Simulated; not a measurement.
# Optical response of RbCl

What colour and refractive index does RbCl have at this level of theory? The cell comes from an older database entry, whose edges can differ from later determinations, mostly by under a per cent.

Main program and level: unnamed code; DFT, PBE, plane-wave PAW, default files, scalar-relativistic, independent-particle optical response without local fields.

The database entry behind the starting cell differs from later determinations by our own check (about 0.5 % short), so it need not match the best structure at ambient conditions.

## 1. Set-up

The structure is cubic, space group Fm-3m (No. 225). Conventional cell: a = 6.548 Å, b = 6.548 Å, c = 6.548 Å, α = 90.00°, β = 90.00°, γ = 90.00°. Rb has 6 Cl at 3.27 Å nearest. Cl has 6 Rb at 3.27 Å nearest. Farther neighbours and most contacts between anions are not listed.

## 2. Ground state and bands

First the ground state: is it a metal or has it a gap?

This step: DFT, PBE, plane-wave PAW, default files, scalar-relativistic, ground state.

input.yaml reads:

```yaml
crystal:
  lattice:
    - [0.0, 3.274, 3.274]
    - [3.274, 0.0, 3.274]
    - [3.274, 3.274, 0.0]
  atoms:
    - { symbol: Rb, position: [0.0, 0.0, 0.0] }
    - { symbol: Cl, position: [0.5, 0.5, 0.5] }
kpoints:
  mp_grid: { grid: [6, 6, 6] }
  band_path:
    path:
      - [[0.0, 0.0, 0.0], [0.5, 0.0, 0.5], [0.5, 0.25, 0.75], [0.375, 0.375, 0.75], [0.0, 0.0, 0.0], [0.5, 0.5, 0.5], [0.625, 0.25, 0.625], [0.5, 0.25, 0.75], [0.5, 0.5, 0.5], [0.375, 0.375, 0.75]]
      - [[0.625, 0.25, 0.625], [0.5, 0.0, 0.5]]
    npoints: 6
scf:
  occupations: { method: fermi_dirac, width: 0.05 }
  n_extra_bands: 6
hamiltonian:
  xc: pbe
  pseudopotentials: { kind: paw }
output:
  forces: true
  stress: true
  populations: true
  write_bands: true
  write_density: true
  write_potential: true
  elf: true
  volumetric_format: npy
```

Command:

```bash
$ dft run input.yaml --threads 4 --pin off --max-ram 8192MiB --backend cpu --events-out ev --progress --plain --runs-dir out
```

Numbers of over 12 decimals in the logs are rounded to 6 here.

What it wrote:

```text
scf.n_extra_bands = 6 over 8 filled bands (N_el = 16.0): the run solves 14 bands
Engine: dft, x86_64-unknown-linux-gnu
Pseudopotentials: kind: paw
Pseudopotential: Rb, paw, valence charge 9, recommended cutoff 420 eV (normal), Rb.paw
Pseudopotential: Cl, paw, valence charge 7, recommended cutoff 420 eV (normal), Cl.paw
Functional definition: PBE
  parameter kappa = 0.804
  parameter beta = 0.066725
  exchange = pbe_x(kappa = kappa, mu = beta*pi^2/3)
  correlation = pbe_c(beta = beta)
Crystal: 2 atoms, lattice volume = 70.189 Å³
Basis set: ecut = 420 eV, 1363 PW (Γ), exchange–correlation on 64×64×64 points (8 copies of the dense FFT grid, shifted against one another)
Bands: 14, of which v1, the nominal top of the filled ones, is band 8 counted from 1 (7 counted from 0)
Symmetry: 48 space group operations
Space group: Fm-3m (ITA 225), of the structure as read, at distance tolerance 4.1e-5 Å
k-points: 16 of 216
Non-local potential: Rb, projectors of the file, l = 0: 3, l = 1: 2, l = 2: 2
Non-local potential: Cl, projectors of the file, l = 0: 2, l = 1: 2, l = 2: 2
PAW form: soft (Blöchl's): semilocal exchange-correlation on the pseudo side does not see the compensation charge
PAW one-centre angular grid: Rb, 110 points (default); XC on 64 Gauss nodes
PAW one-centre angular grid: Cl, 110 points (default); XC on 64 Gauss nodes
Initial density: superposition of atomic densities (neutral atoms: chi_scale 0, normalization atom), corrected by the library's trained network
Initial wavefunctions: pseudopotential atomic-orbital guess
Functional: x = pbe(κ = 0.804, μ = 0.219515), c = pbe(β = 0.066725)
SCF iter   1: F=—  HF=-4350.748113 eV  |F-HF|=—  |Δ(HF+E_count)|=         —  Δρ=2.91e-4  dr2=9.45e-5  ethr=1.77e-3  ⟨swp⟩=8.9  Hψ=1574  notcnv=0
preconditioner: auto → none  [insulator: Δε(μ)=5.044 eV  Ē_g=14.546 eV  σ=0.050 eV  W_gap=1.00  n_scr=14 (ndim 8)  ℏωp=16.6 eV  f_vac=0.096  D(μ)=0.00/eV (n_scr^D=0)  ε∞_Penn≈2.3]
SCF iter   2: F=—  HF=-4350.748417 eV  |F-HF|=—  |Δ(HF+E_count)|=   3.04e-4  Δρ=1.27e-4  dr2=8.34e-6  ethr=5.91e-7  ⟨swp⟩=3.7  Hψ=612  notcnv=0
SCF iter   3: F=—  HF=-4350.748422 eV  |F-HF|=—  |Δ(HF+E_count)|=   5.45e-6  Δρ=5.30e-5  dr2=1.09e-6  ethr=5.21e-8  ⟨swp⟩=2.1  Hψ=257  notcnv=0
iter 4 did not close the SCF: its close was put off for the readings that it lacked (scf_convergence_deferred on its scf_iter line)
SCF iter   4: F=-4350.748427 eV  HF=-4350.748427 eV  |F-HF|=2.19e-7  |Δ(HF+E_count)|=   4.90e-6  Δρ=1.04e-5  dr2=7.17e-8  ethr=6.79e-9  ⟨swp⟩=2.1  Hψ=306  notcnv=0
iter 5 did not close the SCF: its close was put off for the readings that it lacked (scf_convergence_deferred on its scf_iter line)
SCF iter   5: F=-4350.748427 eV  HF=-4350.748427 eV  |F-HF|=2.73e-9  |Δ(HF+E_count)|=   2.45e-7  Δρ=1.61e-6  dr2=1.87e-9  ethr=4.48e-10  ⟨swp⟩=2.0  Hψ=313  notcnv=0
SCF iter   6: F=-4350.748427 eV  HF=-4350.748427 eV  |F-HF|=8.37e-11  |Δ(HF+E_count)|=   3.69e-9  Δρ=4.00e-7  dr2=1.20e-10  ethr=1.17e-11  ⟨swp⟩=9.8  Hψ=1500  notcnv=0
SCF 1 converged in 6 iterations: F = -4350.748427 eV  dr2 = 1.20e-10
  greatest PAW one-centre occupation: 0.973 electrons in one spin orbital (limit 2), on the Rb atom at site 0 (counted from 0), in its partial waves of l = 0
NSCF: frozen V_eff on 62 k-points
SCF converged after 6 iterations
Free energy (F): -4350.748427 eV
Harris-Foulkes:  -4350.748427 eV  (|F-HF|=8.37e-11)
Internal energy: -4350.748427 eV  (E = F + TS)
E sigma→0 (E₀):  -4350.748427 eV
Fermi energy:    3.704922 eV
--- Per-component energies (eV) ---
  E_band       = -104.104550
  E_kinetic    = 355.262116
  E_local      = -803.388714  (includes V_loc(G=0)·N_el)
  E_nonlocal   = 201.649831
  E_hartree    = 218.439120
  E_xc         = -239.022293
  E_vxc        = -260.610772  (∫ρ·V_xc dr)
  E_paw        = -3277.349760  (= ΣΔE_a)
  E_vpaw       = -33.895249  (= ΣTr[D̂ρ^β])
  E_aug_tail   = 0.000089  (compensation charges beyond the density's cutoff)
  E_ewald      = -806.338818
  E_smearing   = -0.000000  (= −TS)
  E_closure    = -0.000000  (closes the sum)
  Σ components = -4350.748427   (vs F -4350.748427, Δ=0.00e0)
--- Forces (eV/Å), atoms counted from 1 ---
  atom   1  Rb    -0.00000000     0.00000000     0.00000000
  atom   2  Cl     0.00000000    -0.00000000     0.00000000
  max |Σ_I F_I| component: 1.58e-29 eV/Å
--- Stress (GPa, compression-positive) ---
        1.150438       0.000000      -0.000000
       -0.000000       1.150438       0.000000
       -0.000000      -0.000000       1.150438
  P = ⅓ Tr σ = 1.1504 GPa (11.504 kbar)
--- Band table (eV; the first three rows and the last of 16) ---
  k-point 0: bands = [... 4 lower, -6.8293, 1.1031, 1.1031, 1.1031, 6.1533, 9.0976, 9.0976, 9.0976, ... 2 higher]
  k-point 1: bands = [... 4 lower, -6.8216, 0.8411, 1.0106, 1.0106, 6.7832, 8.9295, 9.4459, 9.4459, ... 2 higher]
  k-point 2: bands = [... 4 lower, -6.8065, 0.4082, 0.8360, 0.8360, 8.1305, 8.9403, 10.4114, 10.4114, ... 2 higher]
  k-point 15: bands = [... 4 lower, -6.8460, 0.7353, 0.8212, 0.9268, 8.0089, 9.7016, 9.9823, 11.0057, ... 2 higher]
--- Löwdin populations: 2 sites ---
  site symbol       q [e]
     0     Rb      8.2194
     1     Cl      7.7230
  spilling = 0.003601 (of n_electrons = 16.000000)
```

The job ended after 0.58 s (4 threads of Intel Xeon Platinum 8488C (Sapphire Rapids), shared host; peak memory 0.36 GiB).

Reading the cycles: dr2 is the Hartree energy of the density residual (eV), the measure of convergence; HF is the Harris–Foulkes estimate of the energy, which meets the free energy F at convergence.

Read-outs, printed or worked out from the files:

```
free energy                  : -4350.7484 eV
Fermi energy                 : 3.705 eV
gap by band count            : 5.050 eV
electrons                    : 16
symmetry operations          : 48
pressure                     : 1.150 GPa
gap on the k-mesh            : 5.050 eV
volume                       : 70.19 Å³
gap on the path              : 5.050 eV
least direct gap on the path : 5.050 eV
```

There is a gap, 5.05 eV on the path, so no carriers' term is needed. The cell is left with a pressure of 1.2 GPa, as it stands unrelaxed at this level.

The electronic bands at the labelled points (eV, zero at the Fermi level; v1 is the highest filled band, c1 the lowest empty one):

```tsv
point	v4	v3	v2	v1	c1	c2	c3	c4
Γ	-10.53	-2.60	-2.60	-2.60	2.45	5.39	5.39	5.39
halfway	-10.55	-3.14	-2.67	-2.67	3.82	4.28	6.85	6.93
X	-10.64	-2.92	-2.70	-2.70	3.59	5.53	7.20	7.47
halfway	-10.58	-2.90	-2.88	-2.75	4.00	6.00	6.44	7.51
W	-10.52	-3.06	-2.84	-2.84	5.09	5.09	6.80	6.83
halfway	-10.54	-3.04	-2.87	-2.82	4.55	5.76	6.58	7.12
K	-10.59	-3.01	-2.88	-2.83	4.35	6.16	6.54	7.21
halfway	-10.51	-3.21	-2.88	-2.71	4.12	5.02	6.23	6.95
Γ	-10.53	-2.60	-2.60	-2.60	2.45	5.39	5.39	5.39
halfway	-10.52	-3.09	-2.78	-2.78	3.73	5.18	6.16	6.16
L	-10.50	-3.48	-2.95	-2.95	5.19	5.43	7.61	7.61
halfway	-10.54	-3.31	-2.91	-2.91	5.05	5.46	7.25	7.72
U	-10.59	-3.01	-2.88	-2.83	4.35	6.16	6.54	7.21
halfway	-10.54	-3.04	-2.87	-2.82	4.55	5.76	6.58	7.12
W	-10.52	-3.06	-2.84	-2.84	5.09	5.09	6.80	6.83
halfway	-10.52	-3.26	-2.90	-2.89	5.16	5.29	7.20	7.36
L	-10.50	-3.48	-2.95	-2.95	5.19	5.43	7.61	7.61
halfway	-10.54	-3.31	-2.91	-2.91	5.05	5.46	7.25	7.72
K	-10.59	-3.01	-2.88	-2.83	4.35	6.16	6.54	7.21
jump to U	-10.59	-3.01	-2.88	-2.83	4.35	6.16	6.54	7.21
halfway	-10.63	-2.91	-2.80	-2.74	3.80	5.80	6.82	7.66
X	-10.64	-2.92	-2.70	-2.70	3.59	5.53	7.20	7.47
```

Valence density in the ac plane of the conventional cell at fractional y = 0.000, with atoms of Rb and Cl within 0.2 Å of it. It is the smooth field of the valence electrons, not physical close to the nuclei.

Ten even steps from '_' (0.0 e/Å³) to '@' (2.0 e/Å³), each cell a mean:
```
%%@@++..____::##**++%%==..____::%%@@
%%**::______..==####++::______..==%%
--::__________..::::::__________..::
____________________________________
____________________________________
....____________....______________..
==--..________::++++--..________::==
####--..____::**@@@@%%--______::++%%
::##==..____--%%%%**@@++..____::##++
++%%==..____::%%@@%%@@++..____::##**
##++::______..==%%%%**::______..==##
::::__________..::--::__________..::
____________________________________
____________________________________
..______________......____________..
++--..________::====--..________::++
@@%%--______::++%%####--..____::**@@
**@@++..____::##++::##==..____--%%%%
```

Electrostatic potential energy in the ac plane of the conventional cell at fractional y = 0.000, with atoms of Rb and Cl within 0.2 Å of it. With pseudopotentials it is smooth inside the atoms' cores, unlike the true potential.

Ten even steps from '_' (-98 eV) to '@' (7 eV), each cell a mean:
```
__::##@@@@@@@@##++==++%%@@@@@@%%++__
==**%%@@@@@@@@%%##**##@@@@@@@@@@##++
%%%%@@@@@@@@@@@@@@@@@@@@@@@@@@@@@@%%
@@@@@@@@@@@@@@@@@@@@@@@@@@@@@@@@@@@@
@@@@@@@@@@@@@@@@@@@@@@@@@@@@@@@@@@@@
@@@@@@@@@@@@@@@@@@@@@@@@@@@@@@@@@@@@
%%@@@@@@@@@@@@%%####%%@@@@@@@@@@@@%%
++**@@@@@@@@%%**::..==%%@@@@@@@@##++
==++%%@@@@@@%%==____..##@@@@@@@@**==
==++%%@@@@@@%%++____::##@@@@@@@@##++
**##@@@@@@@@@@##++==**%%@@@@@@@@%%##
@@@@@@@@@@@@@@@@%%%%%%@@@@@@@@@@@@@@
@@@@@@@@@@@@@@@@@@@@@@@@@@@@@@@@@@@@
@@@@@@@@@@@@@@@@@@@@@@@@@@@@@@@@@@@@
@@@@@@@@@@@@@@@@@@@@@@@@@@@@@@@@@@@@
##%%@@@@@@@@@@@@%%%%@@@@@@@@@@@@%%##
..==%%@@@@@@@@##++++**@@@@@@@@%%**::
__..##@@@@@@@@**====++%%@@@@@@%%==__
```

## 3. Spectrum

The spectrum is a sum over vertical transitions between filled and empty bands at the fixed density, so many empty bands are needed.

This step: DFT, PBE, plane-wave PAW, default files, scalar-relativistic, independent-particle optical response without local fields.

input.yaml, the sections that differ from step 2:

```yaml
kpoints:
  mp_grid: { grid: [6, 6, 6] }
scf:
  occupations: { method: fixed }
output:
  optics:
    e_range: [0, 20]
    de: 0.05
    sigma: 0.1
    nscf_kmesh: { grid: [8, 8, 8] }
    bands: { spectra_wanted_up_to: 20 }
# crystal, hamiltonian: as in step 2
```

What it wrote:

```text
[...]
Crystal: 2 atoms, lattice volume = 70.189 Å³
Basis set: ecut = 420 eV, 1363 PW (Γ)
Bands: 12, of which v1, the nominal top of the filled ones, is band 8 counted from 1 (7 counted from 0)
Symmetry: 48 space group operations
[...]
k-points: 16 of 216
[...]
SCF iter   1: F=—  HF=-4350.748175 eV  |F-HF|=—  |Δ(HF+E_count)|=         —  Δρ=2.35e-4  dr2=5.39e-5  ethr=1.77e-3  ⟨swp⟩=6.2  Hψ=1098  notcnv=0  defer=30
[...]
SCF iter   7: F=-4350.748435 eV  HF=-4350.748435 eV  |F-HF|=2.73e-12  |Δ(HF+E_count)|=  3.27e-10  Δρ=3.71e-8  dr2=1.04e-12  ethr=1.00e-12  ⟨swp⟩=6.4  Hψ=887  notcnv=0
SCF 1 converged in 7 iterations: F = -4350.748435 eV  dr2 = 1.04e-12
[...]
NSCF: frozen V_eff on 29 k-points
output.optics: what the bands over the 36 summed would add to eps1, eps2 and the energy-loss function is held between a lower and an upper bound (4 Lanczos steps). eps1, eps2 and their loss function (loss_summed_bands) are given on every row as the summed bands alone make them. Along an axis, on a row where the two bounds hold the loss function to about 1 % of the greater of itself and 0.5 % of |1/eps|, its cell (loss_completed) is given, with the completed eps1 and eps2 that it is formed of (a cell that is left empty reads nan in the table and null in the record). The two bounds hold it so along every axis on all 401 rows up to 20.000 eV. [rest of the remark cut]
SCF converged after 7 iterations
Free energy (F): -4350.748435 eV
[...]
Internal energy: -4350.748435 eV  (E = F + TS)
E sigma→0 (E₀):  -4350.748435 eV
Fermi energy:    1.103110 eV
[...]
--- Band table (eV; the first three rows and the last of 16) ---
  k-point 0: bands = [... 4 lower, -6.8293, 1.1031, 1.1031, 1.1031, 6.1533, 9.0976, 9.0976, 9.0976]
  k-point 1: bands = [... 4 lower, -6.8216, 0.8411, 1.0106, 1.0106, 6.7832, 8.9295, 9.4459, 9.4459]
  k-point 2: bands = [... 4 lower, -6.8065, 0.4082, 0.8360, 0.8360, 8.1305, 8.9403, 10.4114, 10.4114]
  k-point 15: bands = [... 4 lower, -6.8460, 0.7353, 0.8212, 0.9268, 8.0089, 9.7015, 9.9822, 11.0057]
```

It took 3.4 s on 4 threads; peak memory 0.64 GiB; 12 s of CPU time.

Numbers from this step:

```
electronic dielectric constant ε∞, mean over x, y and z (by symmetry where fewer were run) : 2.604
absorption onset, first axis (α over 10⁴ cm⁻¹, or the direct gap if that lies higher)      : 5.050 eV
main peak of Im epsilon, first axis                                                        : 9.928 eV
centre of weight of the strongest loss peak in the window                                  : 11.58 eV
least direct gap on the mesh                                                               : 5.050 eV
bands summed                                                                               : 36
spectra valid up to                                                                        : 28.21 eV
program's estimate of the k-sum error in Im epsilon                                        : 0.1 %
electrons in the f-sum                                                                     : 13.73
```

The Im ε, any direction has structure finer than the step of the table below, so its rows give means over 1 eV, whole bins alone (the curve runs from 0 to 20 eV). Peaks (eV: height): 8.0: 3.78, 9.9: 4.33, 15.3: 3.58, 17.8: 3.02, 19.9: 2.20.

The Im ε, any direction by photon energy; means over each step:

photon energy (eV), Im ε, any direction and a bar:
```
        4       0.00 
        5       0.14 #
        6       0.71 ######
        7       1.94 ###############
        8       2.91 #######################
        9       1.32 ###########
       10       3.76 ##############################
       11       2.19 #################
       12       0.78 ######
       13       0.94 #######
       14       0.94 #######
       15       2.49 ####################
       16       2.20 ##################
       17       1.30 ##########
       18       2.48 ####################
       19       1.43 ###########
```

The Re ε, any direction by photon energy:

```tsv
photon energy (eV)	Re ε, any direction
0	2.60
1	2.62
2	2.68
3	2.78
4	2.98
5	3.51
6	3.84
7	3.94
8	2.23
9	2.69
10	1.76
11	-0.459
12	0.817
13	1.41
14	1.61
15	2.90
16	-0.278
17	1.15
18	-0.0438
19	-0.180
20	-0.735
```

The reflectivity at normal incidence, any direction has structure finer than the step of the table below, so its rows give means over 1 eV, whole bins alone (the curve runs from 0 to 20 eV). Peaks (eV: height): 8.1: 19.5, 10.9: 26.7, 15.7: 24.9, 18.2: 24.2, 18.8: 26.7.

Table of reflectivity at normal incidence, any direction by photon energy; means over each step:

photon energy (eV), reflectivity at normal incidence, any direction (%) and a bar from the least value:
```
        1        5.6 ###
        2        5.8 ###
        3        6.3 ####
        4        7.1 #####
        5        9.1 ########
        6       11.3 ############
        7       13.9 ################
        8       15.8 ###################
        9        8.7 ########
       10       20.8 ############################
       11       22.3 ##############################
       12        4.9 ##
       13        4.0 
       14        4.7 #
       15       14.0 ################
       16       20.1 ###########################
       17        7.3 #####
       18       20.4 ###########################
       19       20.0 ##########################
```

Loss function −Im 1/ε at q → 0, any direction against energy loss; read off at these points:

```tsv
energy loss (eV)	loss function −Im 1/ε at q → 0, any direction
4.5	0
5.0	0.00243
5.5	0.0321
6.0	0.0418
6.5	0.0682
7.0	0.101
7.5	0.126
8.0	0.196
8.5	0.341
9.0	0.101
9.5	0.107
10.0	0.200
10.5	0.290
11.0	0.449
11.5	0.996
12.0	0.590
12.5	0.372
13.0	0.316
13.5	0.292
14.0	0.247
14.5	0.156
15.0	0.171
15.5	0.264
16.0	0.473
16.5	0.740
17.0	0.434
17.5	0.274
18.0	0.376
18.5	0.532
19.0	0.829
19.5	0.689
20.0	0.447
```

Table of refractive index n and extinction k by photon energy:

```tsv
photon energy (eV)	n	k
0.0	1.61	0
0.5	1.62	0
1.0	1.62	0
1.5	1.63	0
2.0	1.64	0
2.5	1.65	0
3.0	1.67	0
3.5	1.69	0
4.0	1.73	0
4.5	1.77	0
5.0	1.87	0.00799
5.5	1.92	0.114
6.0	1.97	0.161
6.5	2.08	0.320
7.0	2.04	0.477
7.5	2.02	0.629
8.0	1.82	1.04
8.5	1.36	0.656
9.0	1.66	0.238
9.5	2.10	0.573
10.0	1.79	1.19
10.5	1.38	1.23
11.0	0.927	1.15
11.5	0.755	0.650
12.0	0.960	0.324
12.5	1.20	0.387
13.0	1.24	0.348
13.5	1.32	0.403
14.0	1.31	0.306
14.5	1.57	0.329
15.0	1.85	0.709
15.5	1.52	1.15
16.0	0.953	1.09
16.5	0.918	0.666
17.0	1.17	0.464
17.5	1.52	0.749
18.0	1.14	1.16
18.5	0.953	0.985
19.0	0.711	0.828
19.5	0.921	0.759
20.0	0.825	1.19
```

(Part 1 of 2 ends here.)

[Logs are printed without paths, hosts, clocks, repeated set-up lines and the standing remarks that a program may print on its own settings, such as how far it seeks lower states.]

[Hosts, paths, dates, database ids (printed as entryN), source tags and the programs' standing remarks are cut or masked in the printed files.]
